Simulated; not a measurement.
# Bands by layer and vacuum level of the (111) face of bcc K (12-atom slab), part 2 of 2

How far below the vacuum do the levels of the (111) face of bcc K (12-atom slab) lie, and where along the normal do they sit?

DFT, PBEsol, plane-wave PAW, default files, scalar-relativistic.

So far, work function, upper face (eV): step 3 (relaxation) 2.22.

### Step 4. Bands by layer (continued)

The planar mean, electrostatic potential oscillates, so the rows of the table below give means over windows of 1.55 Å about each position, cut where the curve ends. Its maxima inside the range that stand out by 2 % of the span (Å: eV): 7.4: -0.574, 8.7: -1.03, 10.2: 0.272, 11.8: -0.289, 13.3: -0.188, 14.8: -0.182, 16.3: -0.188, 17.8: -0.289, 19.4: 0.272, 20.9: -1.03, 22.2: -0.574. Its minima: 6.8: -1.09, 8.1: -1.35, 9.3: -1.17, 11.1: -0.989, 12.6: -1.06, 14.1: -1.04, 15.5: -1.04, 17.0: -1.06, 18.5: -0.989, 20.3: -1.17, 21.5: -1.35, 22.8: -1.09.

From the Fermi level. Planar mean, electrostatic potential against z; means over each step:

```tsv
z (Å)	planar mean, electrostatic potential (eV)
0.78	2.22
2.33	2.22
3.88	2.15
5.43	1.43
6.98	-0.777
8.53	-1.16
10.08	-0.393
11.63	-0.687
13.18	-0.663
14.73	-0.657
16.28	-0.662
17.83	-0.702
19.38	-0.369
20.93	-1.17
22.48	-0.851
24.03	1.22
25.58	2.13
27.13	2.22
28.68	2.22
```

The spectra weight each projected shell by its atomic cross section (Dirac–Hartree–Slater) and angular factor, for unpolarised light with the analyser at 45° from the beam. Broadening, on top of any smearing of the DOS itself: a Gaussian of 0.1 eV and a Lorentzian of 0.1 eV plus 0.08 times the binding energy (full widths), Fermi edge at 20 K. Each atom is damped by exp[−depth/(λ cos θ)], θ = 0° from the normal, λ from the universal curve. Curves are cut 10 eV under the photon energy, above any shell that the free atom's threshold puts out of reach, or at the lower edge of the window: 11.2 eV at 21.2 eV, 18 eV at 60 eV, 18 eV at 1486.7 eV and 18 eV at 8047.8 eV. A star in tables and legends marks shells that hold the states left over by the projection (0.5 % of the filled ones), a stand-in for orbitals that the files don't project on. Dipole terms alone, which is rough above 3 keV; no background, satellites or final-state effects.

Share of each shell in the spectrum's area (%), by photon energy:

```tsv
shell	21.2 eV	60 eV	1486.7 eV	8047.8 eV
K 4s	98.1	1.2	1.6	5.9
K 3p	0.0	98.7	98.4	94.1
K 4p*	1.9	0.0	0.0	0.0
```

Regions along c: top from 20.8 to 26.9 Å, middle from 12.7 to 16.9 Å.

States with weight above 0.08 nearest the zero at K of the zone, within the window kept, -2.1 to 4.0 eV (levels that the program groups as degenerate share a row):

```tsv
E (eV)	weight, total	weight, top	weight, middle
-0.80	1.00	0.06	0.36
-0.79	2.00	0.14	0.70
-0.56	1.00	0.16	0.04
-0.54	2.00	0.35	0.13
-0.13	1.00	0.23	0.33
-0.12	2.00	0.47	0.61
0.42	1.00	0.25	0.15
0.44	2.00	0.49	0.30
0.99	2.00	0.48	0.34
1.03	1.00	0.24	0.17
```

States with weight above 0.08 nearest the zero at Γ of the zone, within the window kept, -2.1 to 4.0 eV (levels that the program groups as degenerate share a row):

```tsv
E (eV)	weight, total	weight, top	weight, middle
-1.39	1.00	0.24	0.31
-0.76	1.00	0.25	0.14
-0.09	1.00	0.23	0.17
0.57	1.00	0.25	0.17
1.13	1.00	0.24	0.12
1.23	2.00	0.14	0.65
1.25	2.00	0.16	0.65
1.34	2.00	0.21	0.14
1.38	2.00	0.32	0.20
1.54	2.00	0.15	0.99
```

The largest force component on a free atom is 0.005 eV/Å, so the atoms are at rest for these settings too. At the Fermi level the DOS is 11.89 states/eV a cell, and on the broadened curves K 4s holds 88 % of the total there.

### Step 5. Other settings

This step: DFT, PBEsol, plane-wave PAW, default files, scalar-relativistic; changed: scf.occupations.width = 0.001, scf.occupations.method = "methfessel_paxton".

Some settings are changed to see whether the read-outs move.

Input file input.yaml:

```yaml
crystal:
  lattice:
    - [7.3892658634, 0.0, 0.0]
    - [3.6946329317, 6.399291953, 0.0]
    - [0.0, 0.0, 29.5916033608]
  atoms:
    - { symbol: K, position: [0.0, 0.0, 0.7740469753] }
    - { symbol: K, position: [0.3333333333, 0.3333333333, 0.725574502] }
    - { symbol: K, position: [0.6666666667, 0.6666666667, 0.683543616] }
    - { symbol: K, position: [0.0, 0.0, 0.6260412827] }
    - { symbol: K, position: [0.3333333333, 0.3333333333, 0.576457208] }
    - { symbol: K, position: [0.6666666667, 0.6666666667, 0.525485736] }
    - { symbol: K, position: [0.0, 0.0, 0.474514264] }
    - { symbol: K, position: [0.3333333333, 0.3333333333, 0.423542792] }
    - { symbol: K, position: [0.6666666667, 0.6666666667, 0.3739587173] }
    - { symbol: K, position: [0.0, 0.0, 0.316456384] }
    - { symbol: K, position: [0.3333333333, 0.3333333333, 0.274425498] }
    - { symbol: K, position: [0.6666666667, 0.6666666667, 0.2259530247] }
kpoints:
  mp_grid: { grid: [6, 6, 1] }
scf:
  occupations: { method: methfessel_paxton, width: 0.001 }
  n_extra_bands: 46
hamiltonian:
  xc: pbesol
  pseudopotentials: { kind: paw }
output:
  forces: true
  write_potential: true
  volumetric_format: []
  dos:
    projected: true
    de: 0.05
    e_range: [-30, 12]
    method: { smearing: { sigma: 0.15, scheme: gaussian } }
```

On the command line:

```bash
dft run input.yaml --threads 4 --pin off --max-ram 12288MiB --backend cpu --events-out ev --progress --plain --runs-dir out
```

Wall time 52 s (4 threads of Intel Xeon 6975P-C (Granite Rapids), shared host); peak memory 3.1 GiB.

Numbers from this step:

```
free energy                                    : -18191.4305 eV
Fermi energy                                   : 0.3145 eV
share of occupied states in no projected shell : 0.0052 of the occupied states in the window
DOS at the Fermi level                         : 11.91 states/eV/cell
work function, upper face                      : 2.227 eV
work function, lower face                      : 2.227 eV
```

The DOS has structure finer than the step of the table below, so its rows give means over 1 eV, whole bins alone (the curve runs from -18.0 to 3.83 eV). Peaks (eV: height): total -15.6: 187, 3.1: 32.1; K 4s -0.6: 8.23, 0.0: 10.5; K 4p* 1.6: 22.4, 3.1: 31.4, 3.7: 29.8; K 3p -15.6: 186.

* holds the states left over by the projection beside any projected weight of its own. The DOS by E, zero at the Fermi level; means over each step; values in states/eV/cell:

```tsv
E (eV)	total	K 4s	K 4p*	K 3p
-17	0	0	0	0
-16	52.2	0.0981	0	52.1
-15	19.8	0.0351	0	19.8
-14	0	0	0	0
-13	0	0	0	0
-12	0	0	0	0
-11	0	0	0	0
-10	0	0	0	0
-9	0	0	0	0
-8	0	0	0	0
-7	0	0	0	0
-6	0	0	0	0
-5	0	0	0	0
-4	0	0	0	0
-3	0	5.0e-5	0	0
-2	1.73	1.71	0.0212	0
-1	6.09	5.91	0.174	0
0	9.55	8.25	1.31	0
1	15.8	4.63	11.2	0
2	21.2	1.15	20.0	0
3	26.0	0.606	25.4	0
```

Side by side:

```tsv
quantity	this run	base run	difference
work function, upper face (eV)	2.2268	2.2234	0.00340
work function, lower face (eV)	2.2268	2.2234	0.00340
DOS at the Fermi level (states/eV/cell)	11.909	11.888	0.0209
```

The work function move by 0.00 eV at most against the base run, so this change doesn't matter for them.

### Step 6. Summary of results

```json
{
  "work function": "2.22 eV"
}
```

The Fermi level of the (111) face of bcc K (12-atom slab) lies 2.22 eV below the vacuum. Only the strongest levels a point were stored, too few to count surface states. At 21.2 eV the valence spectrum has its highest listed peaks within 10.8 eV at 0.1 eV (K 4s) and 0.5 eV (K 4s). At 1486.7 eV the valence spectrum has its highest listed peaks within 13 eV at 0.1 eV (K 4s) and 0.6 eV (K 4s), and the deeper K 3p line at 15.6 eV is higher still (without the spin–orbit splitting that a measurement shows). The shell named is the one with most of the intensity, cross sections included, not always the one with most states there.

[Logs are printed without paths, hosts, clocks, repeated set-up lines and the standing remarks that a program may print on its own settings, such as how far it seeks lower states.]

[Hosts, paths, dates, database ids (printed as entryN), source tags and the programs' standing remarks are cut or masked in the printed files.]

[Maps of the electrostatic potential energy from the program leave out the sawtooth potential of an applied field or a dipole correction, so their vacuum need not be flat; work functions include it.]
